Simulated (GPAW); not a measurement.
Computed results, one entry a study.

BN (P6_3mc): one start, several treatments of the self-energy. Symmetry: P6_3mc, No. 186, hexagonal system. The conventional cell has a = 2.536 Å, b = 2.536 Å, c = 4.199 Å, α = 90.00°, β = 90.00°, γ = 120.00°. B has 4 N at 1.56 to 1.57 Å nearest. Nearest to N lie 4 B at 1.56 to 1.57 Å. Farther neighbours and most contacts between anions are not listed. The calculation used DFT, PBE, plane waves, PAW (and 1 further level or step) in GPAW 26.7.0, with cutoff 600 eV, GPAW PAW setups 1.2.1 data release, 6×6×4 k-mesh, nbands 47 in one of its runs. The G0W0, Godby-Needs plasmon pole is 6.379 eV and the G0W0 with rALDA vertex is 6.903 eV. The known limits are not at the basis limit; coarse k mesh. It took 3 runs, 67 s in all on 4 MPI ranks of Arm Neoverse V1, shared host (the runs of this entry). G0W0 with rALDA vertex: +0.524 eV against G0W0, Godby-Needs plasmon pole, at other bands or cutoff, so not like for like. With the rALDA kernel as a vertex the gap is 6.20 eV (in the polarisability), 6.71 eV (in the self-energy) and 6.55 eV (in both), against 6.38 eV without. The database entry behind the starting cell has ideal inner coordinates that were not refined. The cell and positions come from the Crystallography Open Database and are kept as given unless a step says otherwise. This is not the form that BN usually takes at ambient conditions. Bands and cutoff are finite, so the gap is not at the basis limit. The miss can reach some tenths of an eV and take either sign; the mesh is an error of its own. The 6×6×4 mesh is coarse for this cell, which bears on the long-range parts of exchange and screening.

[Runs of the session that timed out or met a known fault of the program may be left out.]

[Hosts, paths, dates, database ids (printed as entryN), source tags and the programs' standing remarks are cut or masked in the printed files.]
